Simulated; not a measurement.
# Bilayer T-CrTe2: surface electronic structure

Wanted: the bands by layer, the work function or ionisation potential, and valence spectra of bilayer T-CrTe2.

Program: an electronic-structure code. Level of theory: DFT, PBEsol, plane-wave PAW, default files, scalar-relativistic, in the first sound run; inputs show where later runs differ. Results are calculated unless marked as measured.

In doubt: warnings of the run leave room for a lower electronic state (step 3), so energies may not be the lowest and differences between runs may mislead.

### 1. The starting structure

Symmetry: P-3m1, No. 164, trigonal system. Conventional cell: a = 3.863 Å, b = 3.863 Å, c = 6.200 Å, α = 90.00°, β = 90.00°, γ = 120.00°. Te has 3 Cr at 2.71 Å nearest. Cr has 6 Te at 2.71 Å nearest. Farther neighbours and most contacts between anions are not listed.

As a file:

```cif
data_structure
_symmetry_space_group_name_H-M 'P 1'
_symmetry_Int_Tables_number 1
_cell_length_a 3.8633
_cell_length_b 3.8633
_cell_length_c 6.1996
_cell_angle_alpha 90.000
_cell_angle_beta 90.000
_cell_angle_gamma 120.000
_cell_volume 80.13
loop_
_atom_site_label
_atom_site_type_symbol
_atom_site_fract_x
_atom_site_fract_y
_atom_site_fract_z
_atom_site_occupancy
Te1 Te 0.66667 0.33333 0.74788 1
Te2 Te 0.33333 0.66667 0.25212 1
Cr3 Cr 0.00000 0.00000 0.50000 1
```

### 2. The crystal that the slab is cut from

The crystal itself, as given and without relaxation, is the reference for what the surface changes.

The input, input.yaml:

```yaml
crystal:
  lattice:
    - [3.8632595901, 0.0, 0.0]
    - [-1.9316297951, 3.3456809465, 0.0]
    - [0.0, 0.0, 6.1995532122]
  atoms:
    - { symbol: Te, position: [0.6666666667, 0.3333333333, 0.74787547] }
    - { symbol: Te, position: [0.3333333333, 0.6666666667, 0.25212453] }
    - { symbol: Cr, position: [0.0, 0.0, 0.5], spin: 3.0 }
magnetization:
  spin_polarized: true
kpoints:
  mp_grid: { grid: [6, 6, 4] }
scf:
  occupations: { method: fermi_dirac, width: 0.05 }
  n_extra_bands: 4
hamiltonian:
  xc: pbesol
  pseudopotentials: { kind: paw }
output:
  forces: true
  stress: true
```

Started as:

```console
$ dft run input.yaml --threads 4 --pin off --max-ram 14336MiB --backend cpu --events-out ev --progress --plain --runs-dir out
```

Numbers of over 12 decimals in the logs are rounded to 6 here.

The log of the run:

```text
Warning: the band count 27 (scf.n_extra_bands) hosts the net moment |M| = 3.0000 μB (N_el = 46) but caps the reachable moment at 2·n_bands − N_el = 8.0000 μB, below the 30 bands that the automatic rule leaves for it — a moment growing past the seed, or the majority channel's smearing tail, pins there with fewer empty majority states than that count leaves; raise or omit scf.n_extra_bands unless the cap is intended
scf.n_extra_bands = 4 over 23 filled bands (N_el = 46.0): the run solves 27 bands
Engine: dft, aarch64-unknown-linux-gnu
Pseudopotentials: kind: paw
Pseudopotential: Te, paw, valence charge 16, recommended cutoff 420 eV (normal), Te.paw
Pseudopotential: Cr, paw, valence charge 14, recommended cutoff 420 eV (normal), Cr.paw
Functional definition: PBEsol
  exchange = pbesol_x
  correlation = pbesol_c
Crystal: 3 atoms, lattice volume = 80.131 Å³
Basis set: ecut = 420 eV, 1557 PW (Γ), exchange–correlation on 54×54×90 points (8 copies of the dense FFT grid, shifted against one another)
Bands: 27, of which v1, the nominal top of the filled ones, is band 23 counted from 1 (22 counted from 0)
Symmetry: 12 space group operations
Space group: P-3m1 (ITA 164), of the structure as read, at distance tolerance 4.3e-5 Å
Magnetic group: BNS 164.85 (UNI 1315), of the structure as read, at distance tolerance 4.3e-5 Å
k-points: 24 of 144
Non-local potential: Te, projectors of the file, l = 0: 2, l = 1: 2, l = 2: 2, l = 3: 2
Non-local potential: Cr, projectors of the file, l = 0: 3, l = 1: 2, l = 2: 3, l = 3: 1
PAW form: soft (Blöchl's): semilocal exchange-correlation on the pseudo side does not see the compensation charge
PAW frozen core: Te, regenerated for the run's functional, and the local potential with it (the file was generated under x = pbe(κ = 0.804, μ = 0.219515), c = pbe(β = 0.066725))
PAW frozen core: Cr, regenerated for the run's functional, and the local potential with it (the file was generated under x = pbe(κ = 0.804, μ = 0.219515), c = pbe(β = 0.066725))
PAW one-centre angular grid: Te, 590 points (default); XC on 64 Gauss nodes
PAW one-centre angular grid: Cr, 590 points (default); XC on 64 Gauss nodes
Initial density: superposition of atomic densities (chi_scale 0.1, normalization cell)
Starting moments: Σ|m| = 3 μB on 1 of 3 sites
Initial wavefunctions: pseudopotential atomic-orbital guess
Functional: x = pbesol(κ = 0.804, μ = 0.123457), c = pbesol(β = 0.046)
SCF iter   1: F=—  HF=-17153.282577 eV  |F-HF|=—  |Δ(HF+E_count)|=         —  Δρ=5.14e-2 (↑5.14e-2 ↓2.93e-2)  dr2=5.17e0  dr2_m=1.88e-1  M=2.228 μB ∫|m|=2.829 μB  β_m=0.30  ethr=3.10e-3  ⟨swp⟩=6.1  Hψ=5322  notcnv=0
Mixer restart at iter 1: flushing history
preconditioner: auto → Kerker (q_TF=auto, 2.487 Å⁻¹)  [metal: Δε(μ)=0.033 eV  Ē_g=6.179 eV  σ=0.050 eV  W_gap=0.16  n_scr=22 (ndim 8)  ℏωp=17.6 eV  f_vac=0.011  D(μ)=1.78/eV (n_scr^D=8)]
spin=Collinear: Kerker preconditioning applied to the charge; magnetization (m = ρ↑ − ρ↓) channel mixes plain (no charge-response kernel on spin).
SCF iter   2: F=—  HF=-17152.769479 eV  |F-HF|=—  |Δ(HF+E_count)|=   5.13e-1  Δρ=1.94e-2 (↑1.50e-2 ↓1.94e-2)  dr2=8.55e-1  dr2_m=5.94e-2  M=2.365 μB ∫|m|=3.107 μB  β_m=0.37  ethr=3.10e-3  ⟨swp⟩=3.0  Hψ=3080  notcnv=0
SCF iter   3: F=—  HF=-17152.618250 eV  |F-HF|=—  |Δ(HF+E_count)|=   1.51e-1  Δρ=1.22e-2 (↑1.22e-2 ↓1.18e-2)  dr2=1.66e-1  dr2_m=7.47e-2  M=2.468 μB ∫|m|=3.305 μB  β_m=0.69  ethr=1.86e-3  ⟨swp⟩=2.1  Hψ=1799  notcnv=0
SCF iter   4: F=—  HF=-17152.591438 eV  |F-HF|=—  |Δ(HF+E_count)|=         —  Δρ=4.81e-3 (↑4.81e-3 ↓1.77e-3)  dr2=6.67e-2  dr2_m=2.47e-3  M=2.495 μB ∫|m|=3.457 μB  β_m=0.69  ethr=3.60e-4  ⟨swp⟩=2.2  Hψ=2239  notcnv=0
Mixer restart at iter 4: flushing history
SCF iter   5: F=—  HF=-17152.587800 eV  |F-HF|=—  |Δ(HF+E_count)|=   3.64e-3  Δρ=2.91e-3 (↑2.91e-3 ↓1.08e-3)  dr2=1.54e-2  dr2_m=1.56e-3  M=2.453 μB ∫|m|=3.424 μB  β_m=0.61  ethr=1.45e-4  ⟨swp⟩=2.7  Hψ=2467  notcnv=0
SCF iter   6: F=—  HF=-17152.585913 eV  |F-HF|=—  |Δ(HF+E_count)|=   1.89e-3  Δρ=7.07e-4 (↑7.07e-4 ↓6.94e-4)  dr2=9.60e-3  dr2_m=2.09e-5  M=2.464 μB ∫|m|=3.441 μB  β_m=0.76  ethr=3.35e-5  ⟨swp⟩=2.0  Hψ=2679  notcnv=0  defer=1
SCF iter   7: F=—  HF=-17152.584871 eV  |F-HF|=—  |Δ(HF+E_count)|=   1.04e-3  Δρ=7.57e-4 (↑7.57e-4 ↓4.17e-4)  dr2=2.16e-3  dr2_m=6.23e-5  M=2.452 μB ∫|m|=3.436 μB  β_m=0.88  ethr=2.09e-5  ⟨swp⟩=1.8  Hψ=1401  notcnv=0  defer=1
SCF iter   8: F=—  HF=-17152.584696 eV  |F-HF|=—  |Δ(HF+E_count)|=   1.76e-4  Δρ=4.66e-4 (↑4.66e-4 ↓1.74e-4)  dr2=6.96e-4  dr2_m=2.14e-5  M=2.455 μB ∫|m|=3.445 μB  β_m=0.94  ethr=4.70e-6  ⟨swp⟩=2.3  Hψ=2453  notcnv=0  defer=3
SCF iter   9: F=—  HF=-17152.584681 eV  |F-HF|=—  |Δ(HF+E_count)|=   1.43e-5  Δρ=1.51e-4 (↑1.51e-4 ↓6.04e-5)  dr2=7.36e-5  dr2_m=1.91e-6  M=2.453 μB ∫|m|=3.444 μB  β_m=0.97  ethr=1.51e-6  ⟨swp⟩=1.9  Hψ=1588  notcnv=0  defer=2
SCF iter  10: F=—  HF=-17152.584683 eV  |F-HF|=—  |Δ(HF+E_count)|=   2.07e-6  Δρ=1.83e-5 (↑1.83e-5 ↓1.64e-5)  dr2=1.82e-6  dr2_m=4.84e-9  M=2.453 μB ∫|m|=3.443 μB  β_m=0.95  ethr=1.60e-7  ⟨swp⟩=2.0  Hψ=1621  notcnv=0  defer=1
SCF iter  11: F=—  HF=-17152.584684 eV  |F-HF|=—  |Δ(HF+E_count)|=   3.73e-7  Δρ=6.45e-6 (↑6.36e-6 ↓6.45e-6)  dr2=2.16e-7  dr2_m=2.46e-9  M=2.453 μB ∫|m|=3.443 μB  β_m=0.97  ethr=3.95e-9  ⟨swp⟩=2.0  Hψ=2208  notcnv=0  defer=1
SCF iter  12: F=—  HF=-17152.584684 eV  |F-HF|=—  |Δ(HF+E_count)|=   7.66e-8  Δρ=3.57e-6 (↑3.57e-6 ↓2.82e-6)  dr2=4.95e-8  dr2_m=3.23e-10  M=2.453 μB ∫|m|=3.443 μB  β_m=0.99  ethr=4.69e-10  ⟨swp⟩=3.0  Hψ=2250  notcnv=0  defer=1
SCF iter  13: F=-17152.584684 eV  HF=-17152.584684 eV  |F-HF|=9.76e-9  |Δ(HF+E_count)|=   1.55e-8  Δρ=1.88e-6 (↑1.88e-6 ↓1.12e-6)  dr2=1.16e-8  dr2_m=1.43e-10  M=2.453 μB ∫|m|=3.443 μB  ethr=1.08e-10  ⟨swp⟩=2.0  Hψ=3954  notcnv=0
SCF 1 converged in 13 iterations: F = -17152.584684 eV  dr2 = 1.16e-8
  greatest PAW one-centre occupation: 1.000 electrons in one spin orbital (limit 2), on the Cr atom at site 2 (counted from 0), in its partial waves of l = 0
SCF converged after 13 iterations
Magnetization: 2.4525 μB (24.2263 up, 21.7737 down)
Absolute magnetization: 3.4464 μB (∫|ρ↑−ρ↓|, with the PAW one-centre terms)
Spin contamination: 0.2683 ħ² per cell (⟨S²⟩ above its minimum at these occupations)
Per-site moments (μB) at R_I (Å): [(-0.150824, 1.117291), (-0.150824, 1.117291), (2.708196, 1.117291)]
Free energy (F): -17152.584684 eV
Harris-Foulkes:  -17152.584684 eV  (|F-HF|=9.76e-9)
Internal energy: -17152.566389 eV  (E = F + TS)
E sigma→0 (E₀):  -17152.575537 eV
Entropy (-TS):   -0.018294 eV (-6.098 meV/atom)
Fermi energy:    9.554650 eV
--- Per-component energies (eV) ---
  E_band       = -754.497324
  E_kinetic    = 702.587921
  E_local      = -4512.359195  (includes V_loc(G=0)·N_el)
  E_nonlocal   = -531.420937
  E_hartree    = 2487.158712
  E_xc         = -383.579686
  E_vxc        = -383.557120  (∫ρ·V_xc dr)
  E_paw        = -10339.951689  (= ΣΔE_a)
  E_vpaw       = -1004.070109  (= ΣTr[D̂ρ^β])
  E_aug_tail   = -0.000050  (compensation charges beyond the density's cutoff)
  E_ewald      = -4575.911095
  E_core_change = 0.909630  (= ΣΔE_core)
  E_smearing   = -0.018294  (= −TS)
  E_closure    = 0.000000  (closes the sum)
  Σ components = -17152.584684   (vs F -17152.584684, Δ=0.00e0)
--- Forces (eV/Å), atoms counted from 1 ---
  atom   1  Te     0.00000000    -0.00000000    -0.19599313
  atom   2  Te    -0.00000000     0.00000000     0.19599313
  atom   3  Cr     0.00000000     0.00000000     0.00000000
  max |Σ_I F_I| component: 1.16e-18 eV/Å
--- Stress (GPa, compression-positive) ---
       -4.019517      -0.000000       0.000000
       -0.000000      -4.019517       0.000000
        0.000000       0.000000      -3.462190
  P = ⅓ Tr σ = -3.8337 GPa (-38.337 kbar)
```

Run time: 3 s. Hardware: 4 threads of Arm Neoverse V2, shared host; peak memory 0.44 GiB.

In the SCF lines HF is the Harris–Foulkes energy and dr2 the Hartree energy of the density residual, in eV; the loop may stop once dr2 is under the threshold and the program's other checks hold. Hψ counts applications of the Hamiltonian.

This step gave:

```yaml
free_energy: -17152.5847 eV
energy_at_zero_smearing: -17152.5755 eV
smearing_term_ts: 0.01829 eV
fermi_energy: 9.555 eV
magnetization: 2.453 μB
absolute_magnetization: 3.446 μB
site_moments: -0.1508, -0.1508, 2.708 μB
symmetry_operations: 12
pressure: -3.834 GPa
```

At this lattice the functional leaves a pressure of -3.8 GPa, which narrows the bands against the functional's own equilibrium.

The run ends at a pressure of -3.83 GPa, with forces up to 0.20 eV/Å.

### 3. Relaxing the atoms

System of this step: CrTe2. The cell holds 6 atoms: 4 Te and 2 Cr. Cell: a = 3.863 Å, b = 3.863 Å, c = 24.273 Å, α = 90.0°, β = 90.0°, γ = 120.0°. It derives from CrTe2. How the cell was made: sheets cut from a layered crystal; 2 sheets. Regions: L1, 1 atom (1 Te); L2, 1 atom (1 Cr); L3, 1 atom (1 Te); rest, 3 atoms (2 Te and 1 Cr). Vacuum lies along c.

The cut or typed positions aren't at rest, and spectra shift with geometry, so the relaxation comes first. A dispersion term is on, which sets the spacing of the sheets.

The input, input.yaml:

```yaml
crystal:
  lattice:
    - [3.86325959, 0.0, 0.0]
    - [-1.931629795, 3.345680946, 0.0]
    - [0.0, 0.0, 24.2729875447]
  atoms:
    - { symbol: Te, position: [0.666666667, 0.333333333, 0.691014549] }
    - { symbol: Cr, position: [0.0, 0.0, 0.627704783], spin: 3.0 }
    - { symbol: Te, position: [0.333333333, 0.666666667, 0.564395017] }
    - { symbol: Te, position: [0.666666667, 0.333333333, 0.435604983] }
    - { symbol: Cr, position: [0.0, 0.0, 0.372295217], spin: 3.0 }
    - { symbol: Te, position: [0.333333333, 0.666666667, 0.308985451] }
magnetization:
  spin_polarized: true
kpoints:
  mp_grid: { grid: [12, 12, 1] }
scf:
  occupations: { method: fermi_dirac, width: 0.05 }
  n_extra_bands: 8
hamiltonian:
  xc: pbesol
  pseudopotentials: { kind: paw }
  dispersion: d3bj
output:
  forces: true
  write_potential: true
  volumetric_format: []
relax:
  f_tol: 0.03
  max_steps: 45
```

The log of the run:

```text
[...]
Crystal: 6 atoms, lattice volume = 313.734 Å³
Basis set: ecut = 420 eV, 6165 PW (Γ), exchange–correlation on 54×54×360 points (8 copies of the dense FFT grid, shifted against one another)
Bands: 54, of which v1, the nominal top of the filled ones, is band 46 counted from 1 (45 counted from 0)
Symmetry: 12 space group operations
[...]
k-points: 19 of 144
[...]
Starting moments: Σ|m| = 6 μB on 2 of 6 sites
[...]
SCF iter   1: F=—  HF=-34308.456196 eV  |F-HF|=—  |Δ(HF+E_count)|=         —  Δρ=3.30e-2 (↑3.30e-2 ↓2.34e-2)  dr2=1.00e1  dr2_m=2.34e-1  M=4.711 μB ∫|m|=6.049 μB  β_m=0.30  ethr=3.10e-3  ⟨swp⟩=8.4  Hψ=8944  notcnv=0
[...]
spin=Collinear: LDOS preconditioning applied to the charge; magnetization (m = ρ↑ − ρ↓) channel mixes plain (no charge-response kernel on spin).
SCF iter   2: F=—  HF=-34307.246786 eV  |F-HF|=—  |Δ(HF+E_count)|=    1.21e0  Δρ=1.60e-2 (↑1.43e-2 ↓1.60e-2)  dr2=2.96e0  dr2_m=9.71e-2  M=4.837 μB ∫|m|=6.215 μB  β_m=0.45  ethr=3.10e-3  ⟨swp⟩=3.0  Hψ=3595  notcnv=0  defer=74
[...]
SCF iter   8: F=-34307.119571 eV  HF=-34307.119572 eV  |F-HF|=1.43e-7  |Δ(HF+E_count)|=   5.60e-6  Δρ=8.62e-6 (↑7.18e-6 ↓8.62e-6)  dr2=3.88e-7  dr2_m=8.94e-8  M=5.012 μB ∫|m|=6.896 μB  ethr=2.17e-9  ⟨swp⟩=8.0  Hψ=14833  notcnv=0
SCF 1 converged in 8 iterations: F = -34307.119571 eV  dr2 = 3.88e-7
[...]
relax step   1: F+E_penalty+E_count = -34307.11957145 eV  Δ(F+E_penalty+E_count) = +0.000e0 eV  max|allowed force component| = 4.403e-1 eV/Å  Δτ_max = 0.0000 Å  (8 SCF iters, dr2 threshold 2.25e-5 eV, accepted)
[...]
Starting moments: Σ|m| = 6 μB on 2 of 6 sites; this step starts from the density that it was given
[...]
iter 1 solved again at ethr=1.16e-4 eV; its pass at ethr=3.10e-3 eV (dr2=1.06e-1 eV) is discarded
[...]
SCF iter   6: F=-34307.240976 eV  HF=-34307.240974 eV  |F-HF|=2.06e-6  |Δ(HF+E_count)|=   7.63e-6  Δρ=1.65e-5 (↑1.65e-5 ↓1.35e-5)  dr2=4.23e-7  dr2_m=5.34e-7  M=4.928 μB ∫|m|=6.725 μB  ethr=8.02e-9  ⟨swp⟩=8.7  Hψ=15193  notcnv=0
SCF 2 converged in 6 iterations: F = -34307.240976 eV  dr2 = 4.23e-7
relax step   2: F+E_penalty+E_count = -34307.24097606 eV  Δ(F+E_penalty+E_count) = -1.214e-1 eV  max|allowed force component| = 2.548e-1 eV/Å  Δτ_max = 0.1943 Å  (6 SCF iters, dr2 threshold 1.21e-5 eV, accepted)
SCF iter   1: F=—  HF=-34307.179388 eV  |F-HF|=—  |Δ(HF+E_count)|=         —  Δρ=1.12e-2 (↑1.12e-2 ↓6.73e-3)  dr2=1.97e-1  dr2_m=1.89e-1  M=4.946 μB ∫|m|=6.672 μB  β_m=0.30  ethr=1.89e-3  ⟨swp⟩=6.1  Hψ=6439  notcnv=0  defer=58
[...]
SCF iter   7: F=-34307.311193 eV  HF=-34307.311193 eV  |F-HF|=5.66e-8  |Δ(HF+E_count)|=   2.33e-6  Δρ=7.67e-6 (↑7.67e-6 ↓5.17e-6)  dr2=2.67e-7  dr2_m=7.70e-8  M=4.976 μB ∫|m|=6.704 μB  ethr=7.33e-10  ⟨swp⟩=7.9  Hψ=14797  notcnv=0
SCF 3 converged in 7 iterations: F = -34307.311193 eV  dr2 = 2.67e-7
relax step   3: F+E_penalty+E_count = -34307.31119289 eV  Δ(F+E_penalty+E_count) = -7.022e-2 eV  max|allowed force component| = 2.247e-1 eV/Å  Δτ_max = 0.1946 Å  (7 SCF iters, dr2 threshold 4.06e-6 eV, accepted)
[...]
relax step   4: F+E_penalty+E_count = -34307.31954477 eV  Δ(F+E_penalty+E_count) = -8.352e-3 eV  max|allowed force component| = 1.205e-2 eV/Å  Δτ_max = 0.0332 Å  (5 SCF iters, dr2 threshold 1.69e-5 eV, accepted)
[...]
SCF iter   4: F=-34307.319545 eV  HF=-34307.319545 eV  |F-HF|=5.68e-10  |Δ(HF+E_count)|=   2.40e-7  Δρ=1.17e-6 (↑1.17e-6 ↓4.31e-7)  dr2=7.35e-9  dr2_m=9.26e-10  M=4.971 μB ∫|m|=6.646 μB  ethr=3.70e-11  ⟨swp⟩=7.0  Hψ=12322  notcnv=0
SCF 5 converged in 4 iterations: F = -34307.319545 eV  dr2 = 7.35e-9
relax step   5: F+E_penalty+E_count = -34307.31954539 eV  Δ(F+E_penalty+E_count) = -6.215e-7 eV  max|allowed force component| = 1.218e-2 eV/Å  Δτ_max = 0.0000 Å  (4 SCF iters, accepted)
NSCF: frozen V_eff on 19 k-points
the band table was solved once a step of the walk had ended and its energy, with any forces and stress, was formed, with the checks that follow a solve (9352 applications of the Hamiltonian). They found nothing against the state; the energy, forces and stress were not computed again (output.eigenvalues in the input reference)
WARN: The output density's exchange-correlation potential varies sharply where the density is thin. Do not read a vacuum level from v_tot or v_xc, or from such a field of the output density. On a cell that repeats whose density bears no net charge and no dipole along the vacuum's axis use v_es (v_loc + v_h of the components); under efield.dipole_correction with no amplitude use v_es + v_field, which holds any externa [...]
WARN: an SCF from antiferromagnetic starting moments (0.00, -3.00, 0.00, 0.00, 3.00, 0.00 Bohr magnetons, atom by atom) was not made, by what the run has read of turns of its moments that order reads lower: the deck asks for what bars it, or types moments that do (magnetization.spin_polarized, in the input reference, names some of the keys), or the run goes by scf.lower_state_search: light, the default, which as a rule tries one only behind a close that has lost an order of both signs, or on which an open d or half-filled 4f shell of a PAW file has lost a moment that was set nearer to Hund's than to what is left; [rest of the remark cut]
SCF converged after 4 iterations
Magnetization: 4.9713 μB (48.4856 up, 43.5144 down)
Absolute magnetization: 6.6556 μB (∫|ρ↑−ρ↓|, with the PAW one-centre terms)
[...]
Per-site moments (μB) at R_I (Å): [(-0.121169, 1.099023), (2.643746, 1.099023), (-0.130944, 1.104548), (-0.130944, 1.104548), (2.643746, 1.099023), (-0.121169, 1.099023)]
Free energy (F): -34307.319545 eV
[...]
Internal energy: -34307.287774 eV  (E = F + TS)
E sigma→0 (E₀):  -34307.303660 eV
Entropy (-TS):   -0.031771 eV (-5.295 meV/atom)
Fermi energy:    2.391866 eV
[...]
--- Forces (eV/Å), atoms counted from 1 ---
  atom   1  Te     0.00000000     0.00000000     0.01217882
  atom   2  Cr     0.00000000    -0.00000000    -0.00639648
  atom   3  Te     0.00000000    -0.00000000     0.00836386
  atom   4  Te     0.00000000     0.00000000    -0.00836386
  atom   5  Cr    -0.00000000     0.00000000     0.00639648
  atom   6  Te     0.00000000    -0.00000000    -0.01217882
  max |Σ_I F_I| component: 6.94e-18 eV/Å
--- Band table (eV; the first three rows and the last of 38) ---
  k-point 0 ↑: bands = [... 42 lower, 1.2522, 1.9013, 1.9072, 2.9854, 2.9854, 3.3495, 3.3495, 3.6657, ... 4 higher]
  k-point 1 ↑: bands = [... 42 lower, 1.3681, 1.7941, 1.8797, 2.5640, 2.9136, 3.0214, 3.3032, 3.8416, ... 4 higher]
  k-point 2 ↑: bands = [... 42 lower, 1.3825, 1.5763, 1.9239, 2.2781, 2.6301, 2.7011, 3.1112, 3.2756, ... 4 higher]
  k-point 18 ↓: bands = [... 42 lower, 1.3973, 1.3973, 3.9075, 3.9904, 4.3244, 4.3244, 4.4734, 4.4734, ... 4 higher]
--- Relaxed structure (5 steps of the walk, 5 accepted, 0 SCFs on fresh bases) ---
  F+E_penalty+E_count = -34307.31954539 eV   max|allowed force component| = 1.218e-2 eV/Å
  atoms:
    - { symbol: Te, position: [0.666667, 0.333333, 0.675287] }
    - { symbol: Cr, position: [0, 0, 0.615251] }
    - { symbol: Te, position: [0.333333, 0.666667, 0.554212] }
    - { symbol: Te, position: [0.666667, 0.333333, 0.445788] }
    - { symbol: Cr, position: [0, 0, 0.384749] }
    - { symbol: Te, position: [0.333333, 0.666667, 0.324713] }
```

Wall time 42 s (4 threads); peak memory 1.1 GiB; 2.7 min of CPU time.

Relaxation path:

```csv
step,energy less that of the first step (eV),largest force component (eV/Å)
1,0.0000,0.4403
2,-0.1214,0.2548
3,-0.1916,0.2247
4,-0.2000,0.0120
5,-0.2000,0.0122
```

The run keeps the 12 symmetry operations that it works with, so distortions that break them were not tested.

The atoms that moved most (Å):

```csv
atom,dx,dy,dz,length
Te6,0.000,0.000,0.382,0.382
Te1,0.000,0.000,-0.382,0.382
Cr2,0.000,0.000,-0.302,0.302
Cr5,0.000,0.000,0.302,0.302
Te3,0.000,0.000,-0.247,0.247
Te4,0.000,0.000,0.247,0.247
```

Final coordinates:

```xyz
6
Lattice="3.8633 0.0000 0.0000 -1.9316 3.3457 0.0000 0.0000 0.0000 24.2730" Properties=species:S:1:pos:R:3
Te    1.9316    1.1152   16.3912
Cr    0.0000    0.0000   14.9340
Te    0.0000    2.2305   13.4524
Te    1.9316    1.1152   10.8206
Cr    0.0000    0.0000    9.3390
Te    0.0000    2.2305    7.8818
```

This step gave:

- free energy: -34307.3195 eV
- energy at zero smearing: -34307.3037 eV
- smearing term TS: 0.03177 eV
- Fermi energy: 2.392 eV
- magnetization: 4.971 μB
- absolute magnetization: 6.656 μB
- site moments: -0.1212, 2.644, -0.1309, -0.1309, 2.644, -0.1212 μB
- work function, upper face: 5.133 eV
- work function, lower face: 5.133 eV

The relaxation ends 33 meV an atom lower, with a largest force component of 0.012 eV/Å.

[end of part 1 of 4]

[Logs are printed without paths, hosts, clocks, repeated set-up lines and the standing remarks that a program may print on its own settings, such as how far it seeks lower states.]

[Hosts, paths, dates, database ids (printed as entryN), source tags and the programs' standing remarks are cut or masked in the printed files.]

[Maps of the electrostatic potential energy from the program leave out the sawtooth potential of an applied field or a dipole correction, so their vacuum need not be flat; work functions include it.]
